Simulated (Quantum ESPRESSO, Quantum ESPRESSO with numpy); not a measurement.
# MgS (Niningerite) under biaxial strain, [111] free, part 3 of 3

How do the gap, the valleys and the masses of MgS (Niningerite) change in a film strained to its substrate, grown along [111]? The cell was relaxed beforehand at this level; its volume lies 4.3 % under that of the starting entry.

Quantum ESPRESSO 7.5; DFT LDA, scalar-relativistic, plane waves, GBRV ultrasoft pseudopotentials.

So far, gap (eV): step 4 (band edges, strain +0 %) 2.65; step 10 (strain -0.01) 2.62; step 12 (strain 0.01) 2.52; step 14 (strain -0.015) 2.60; step 16 (strain 0.015) 2.45.

## (18) Band edges, strain -2 %

Contents of bands.in:

```
 &control
  verbosity = 'high'
    calculation='bands',
    prefix='x',
    outdir='./tmp',
    pseudo_dir='./pseudo',
 /
 &system
  nbnd = 16
    ibrav=0,
    nat=2,
    ntyp=2,
    ecutwfc=45.0,
    ecutrho=270.0,
    occupations='smearing',
    smearing='gaussian',
    degauss=0.001,
 /
 &electrons
  diago_full_acc = .true.
  diago_thr_init = 1.0d-9
    conv_thr=1.0d-10,
    mixing_beta=0.7,
    electron_maxstep=100,
 /
ATOMIC_SPECIES
 Mg     24.3050  Mg.upf
 S      32.0600  S.upf
CELL_PARAMETERS angstrom
     0.053963591    2.566769143    2.566769143
     2.566769143    0.053963591    2.566769143
     2.566769143    2.566769143    0.053963591
ATOMIC_POSITIONS crystal
 Mg     0.000000000   0.000000000   0.000000000
 S      0.500000000   0.500000000   0.500000000
K_POINTS crystal
 106
   0.000000000  0.500000000  0.500000000 1
   0.000343543  0.516340560  0.516340560 1
   0.016340560  0.500343543  0.516340560 1
   0.016340560  0.516340560  0.500343543 1
   0.011797442  0.511797442  0.523109041 1
  -0.011311599  0.511311599  0.500000000 1
   0.011797442  0.523109041  0.511797442 1
  -0.011311599  0.500000000  0.511311599 1
      [... 98 more points cut here ...]
```

On the command line:

```console
$ OMP_NUM_THREADS=1 mpirun -n 4 pw.x -nk 4 -in bands.in > bands.out
```

Log:

```text
[banner, memory and clock lines left out]
Program PWSCF v.7.5

     Atomic positions and unit cell read from directory:
     ./tmp/x.save/

     Message from routine setup:
     using ibrav=0 with symmetry is DISCOURAGED, use correct ibrav instead

     G-vector sticks info

     bravais-lattice index     =            0
     lattice parameter (alat)  =       6.8604  a.u.
     unit-cell volume          =     221.0409 (a.u.)^3
     number of atoms/cell      =            2
     number of atomic types    =            2
     number of electrons       =        16.00
[...]
k = 0.7380-0.0075-0.0075 (  1126 PWs)   bands (ev):

   -66.9785 -34.4232 -34.4184 -34.4134  -4.2297   2.2748   4.8897   5.1772
[...]
k = 0.7149 0.0156-0.0075 (  1128 PWs)   bands (ev):

[...]
k = 0.7149-0.0075 0.0156 (  1128 PWs)   bands (ev):

[...]
[... levels at further points cut ...]
          k = 0.0100-0.0100-0.0100 (  1129 PWs)   bands (ev):

   -66.9792 -34.4149 -34.4148 -34.4094  -6.1849   6.6813   6.9919   7.0065
    10.9514  14.3146  14.8190  14.8310  17.1299  17.1320  19.4131  20.4580

     XML data file, pseudopotentials, collected wavefunctions
```

It took 8.8 s on 4 MPI ranks of Arm Neoverse V1, shared host; peak memory 0.21 GiB.

Principal masses from central differences at 0.008 and 0.03 1/Å; none where several bands meet, where no mass tensor could be fitted or where the gap at the point is too small for a parabola; 0.04 and 0.08 1/Å away from Γ, extrapolated to zero step, since the plane-wave count jumps with k. Band extrema:

```csv
band,point,k1,k2,k3,valleys in the zone,degeneracy,E - E_VBM (eV),direct gap there (eV),m1 (m_e),m2 (m_e),m3 (m_e),DOS mass of one valley (m_e),conductivity mass (m_e),non-parabolicity (1/eV)
conduction,X,0,0.5,0.5,3,1,2.575,4.41,0.239,0.354,0.536,0.357,0.338,-
valence,Γ,0,0,0,1,2,0,3.929,-,-,-,-,-,-
```

The gap is 2.575 eV, -73 meV against the first member of the series.

## (19) Cell, strain +2 %

The cell differs from the one that the last finished run ended in (α 58.6 → 61.4°, β 58.6 → 61.4°, γ 58.6 → 61.4°; other edges change by under 0.2 %).

Contents of scf.in:

```
 &control
    calculation='scf',
    prefix='x',
    outdir='./tmp',
    pseudo_dir='./pseudo',
    tprnfor=.true.,
    tstress=.true.,
 /
 &system
    ibrav=0,
    nat=2,
    ntyp=2,
    ecutwfc=45.0,
    ecutrho=270.0,
    occupations='smearing',
    smearing='gaussian',
    degauss=0.001,
 /
 &electrons
    conv_thr=1.0d-10,
    mixing_beta=0.7,
    electron_maxstep=100,
 /
ATOMIC_SPECIES
 Mg     24.3050  Mg.upf
 S      32.0600  S.upf
CELL_PARAMETERS angstrom
    -0.053462170    2.561906874    2.561906874
     2.561906874   -0.053462170    2.561906874
     2.561906874    2.561906874   -0.053462170
ATOMIC_POSITIONS crystal
 Mg     0.000000000   0.000000000   0.000000000
 S      0.500000000   0.500000000   0.500000000
K_POINTS automatic
 6 6 6 0 0 0
```

On the command line:

```console
$ OMP_NUM_THREADS=1 mpirun -n 4 pw.x -nk 4 -in scf.in > scf.out
```

Log:

```text
[banner, memory and clock lines left out]
Program PWSCF v.7.5

     Message from routine setup:
     using ibrav=0 with symmetry is DISCOURAGED, use correct ibrav instead

     G-vector sticks info

     bravais-lattice index     =            0
     lattice parameter (alat)  =       6.8474  a.u.
     unit-cell volume          =     234.0457 (a.u.)^3
     number of atoms/cell      =            2
     number of atomic types    =            2
[...]
Total force =     0.000000     Total SCF correction =     0.000000

     Computing stress (Cartesian axis) and pressure

          total   stress  (Ry/bohr**3)                   (kbar)     P=      -22.18
  -0.00015075   0.00007542   0.00007542          -22.18       11.09       11.09
   0.00007542  -0.00015075   0.00007542           11.09      -22.18       11.09
   0.00007542   0.00007542  -0.00015075           11.09       11.09      -22.18

     XML data file, charge density, pseudopotentials, collected wavefunctions
[key lines of the parts left out:]
!    total energy              =    -149.37484672 Ry
the Fermi energy is     8.0941 ev
convergence has been achieved in   9 iterations
```

Elapsed: 4 s, on 4 MPI ranks; peak memory 0.21 GiB; 16 s of CPU time.

With a free strain of -1.13 %, built into this cell, the stress on the free axis is gone.

## (20) Band edges, strain +2 %

Contents of bands.in:

```
 &control
  verbosity = 'high'
    calculation='bands',
    prefix='x',
    outdir='./tmp',
    pseudo_dir='./pseudo',
 /
 &system
  nbnd = 16
    ibrav=0,
    nat=2,
    ntyp=2,
    ecutwfc=45.0,
    ecutrho=270.0,
    occupations='smearing',
    smearing='gaussian',
    degauss=0.001,
 /
 &electrons
  diago_full_acc = .true.
  diago_thr_init = 1.0d-9
    conv_thr=1.0d-10,
    mixing_beta=0.7,
    electron_maxstep=100,
 /
ATOMIC_SPECIES
 Mg     24.3050  Mg.upf
 S      32.0600  S.upf
CELL_PARAMETERS angstrom
    -0.053462170    2.561906874    2.561906874
     2.561906874   -0.053462170    2.561906874
     2.561906874    2.561906874   -0.053462170
ATOMIC_POSITIONS crystal
 Mg     0.000000000   0.000000000   0.000000000
 S      0.500000000   0.500000000   0.500000000
K_POINTS crystal
 106
   0.000000000  0.500000000  0.500000000 1
  -0.000340351  0.516309606  0.516309606 1
   0.016309606  0.499659649  0.516309606 1
   0.016309606  0.516309606  0.499659649 1
   0.011291968  0.511291968  0.523065266 1
  -0.011773297  0.511773297  0.500000000 1
   0.011291968  0.523065266  0.511291968 1
  -0.011773297  0.500000000  0.511773297 1
      [... 98 more points cut here ...]
```

On the command line:

```console
$ OMP_NUM_THREADS=1 mpirun -n 4 pw.x -nk 4 -in bands.in > bands.out
```

Log:

```text
[banner, memory and clock lines left out]
Program PWSCF v.7.5

     Atomic positions and unit cell read from directory:
     ./tmp/x.save/

     Message from routine setup:
     using ibrav=0 with symmetry is DISCOURAGED, use correct ibrav instead

     G-vector sticks info

     bravais-lattice index     =            0
     lattice parameter (alat)  =       6.8474  a.u.
     unit-cell volume          =     234.0457 (a.u.)^3
     number of atoms/cell      =            2
     number of atomic types    =            2
     number of electrons       =        16.00
[...]
k = 0.7231 0.0073 0.0073 (  1192 PWs)   bands (ev):

   -67.7639 -35.2039 -35.1970 -35.1960  -4.7706   1.9010   4.3476   4.6181
[...]
k = 0.7000 0.0304 0.0073 (  1195 PWs)   bands (ev):

[...]
k = 0.7000 0.0073 0.0304 (  1195 PWs)   bands (ev):

[...]
[... levels at further points cut ...]
          k = 0.0100-0.0100-0.0100 (  1217 PWs)   bands (ev):

   -67.7645 -35.1986 -35.1931 -35.1931  -6.5224   6.1063   6.1217   6.3970
     9.8082  13.8247  13.8341  14.3859  16.3946  16.3966  18.5818  19.2525

     XML data file, pseudopotentials, collected wavefunctions
```

It took 9.1 s on 4 MPI ranks; peak memory 0.21 GiB; 36 s of CPU time.

Principal masses from central differences at 0.008 and 0.03 1/Å; none where several bands meet, where no mass tensor could be fitted or where the gap at the point is too small for a parabola; 0.04 and 0.08 1/Å away from Γ, extrapolated to zero step, since the plane-wave count jumps with k. Band extrema:

```csv
band,point,k1,k2,k3,valleys in the zone,degeneracy,E - E_VBM (eV),direct gap there (eV),m1 (m_e),m2 (m_e),m3 (m_e),DOS mass of one valley (m_e),conductivity mass (m_e),non-parabolicity (1/eV)
conduction,X,0,0.5,0.5,3,1,2.387,4.173,0.247,0.334,0.525,0.351,0.335,-
valence,Γ,0,0,0,1,1,0,3.391,0.188,1.83,1.83,0.857,0.469,-
```

The gap is 2.387 eV, -261 meV against the first member of the series.

## (21) The series

This step: DFT LDA, scalar-relativistic, plane waves, GBRV ultrasoft pseudopotentials (Quantum ESPRESSO with numpy post-processing).

In-plane strain imposed, axis 111 free. Series, by row:

```csv
imposed strain,strain of the first free axis,strain of the second free axis,pressure (GPa),volume (Å³/atom),gap (eV),VBM,CBM,electron conductivity mass (m_e),hole conductivity mass (m_e),next valence level below the top (eV)
-0.02,0.01157,-,2.57,16.38,2.575,Γ,"X (0,0.5,0.5)",0.338,0.941,-
-0.015,0.00866,-,1.9,16.5,2.599,Γ,"X (0,0.5,0.5)",0.338,0.965,-
-0.01,0.00579,-,1.24,16.62,2.619,Γ,"X (0,0.5,0.5)",0.337,1,-
-0.005,0.003,-,0.6,16.74,2.635,Γ,"X (0,0.5,0.5)",0.337,1.06,0.0778
0,0,-,0.01,16.86,2.648,Γ,"X (0,0.5,0.5)",0.336,0.9,-
0.005,-0.00277,-,-0.58,16.98,2.583,Γ,"X (0,0.5,0.5)",0.336,0.48,0.0729
0.01,-0.00563,-,-1.15,17.1,2.518,Γ,"X (0,0.5,0.5)",0.336,0.476,-
0.015,-0.00845,-,-1.69,17.22,2.452,Γ,"X (0,0.5,0.5)",0.336,0.472,-
0.02,-0.01128,-,-2.22,17.34,2.387,Γ,"X (0,0.5,0.5)",0.335,0.469,-
```

## (22) Results

```yaml
strain_minus_2: gap 2.575 eV, electron conductivity mass 0.338 mₑ
strain_minus_1p5: gap 2.599 eV, electron conductivity mass 0.338 mₑ
strain_minus_1: gap 2.619 eV, electron conductivity mass 0.337 mₑ
strain_minus_0p5: gap 2.635 eV, electron conductivity mass 0.337 mₑ
strain_plus_0: gap 2.648 eV, electron conductivity mass 0.336 mₑ
strain_plus_0p5: gap 2.583 eV, electron conductivity mass 0.336 mₑ
strain_plus_1: gap 2.518 eV, electron conductivity mass 0.336 mₑ
strain_plus_1p5: gap 2.452 eV, electron conductivity mass 0.336 mₑ
strain_plus_2: gap 2.387 eV, electron conductivity mass 0.335 mₑ
```

**Reading.** Under compression the gap changes by -36 meV for each per cent of compression (line through 5 points, worst residual 4 meV). Under tension the gap changes by -130 meV for each per cent of tension (line through 5 points, worst residual 0 meV). At small strain the free axis responds with -0.57 times the imposed strain. The strain splits the valence top: the next level lies 78 meV below it at -0.5 % and 73 meV below it at +0.5 %. Without spin–orbit coupling, spacings that are not well above its splitting, and the hole masses, are not those of the real crystal. The structure type is kept, and no dislocations or phase changes relieve the strain. Valleys keep the names that they have in the unstrained crystal. The electron mass in the table averages three directions; which valleys are lowest decides the masses in and across the plane. Masses in the series are curvatures where the edge is a single band and thermal averages where it is degenerate or crowded, so they are not all alike in kind. Semilocal functionals usually give gaps that are too small, and light masses that are too light along with them.

[Launcher and loader lines and one remark on files are left out of these logs.]

[Logs are printed without paths, hosts, clocks, repeated set-up lines and the standing remarks that a program may print on its own settings, such as how far it seeks lower states.]

[Hosts, paths, dates, database ids (printed as entryN), source tags and the programs' standing remarks are cut or masked in the printed files.]
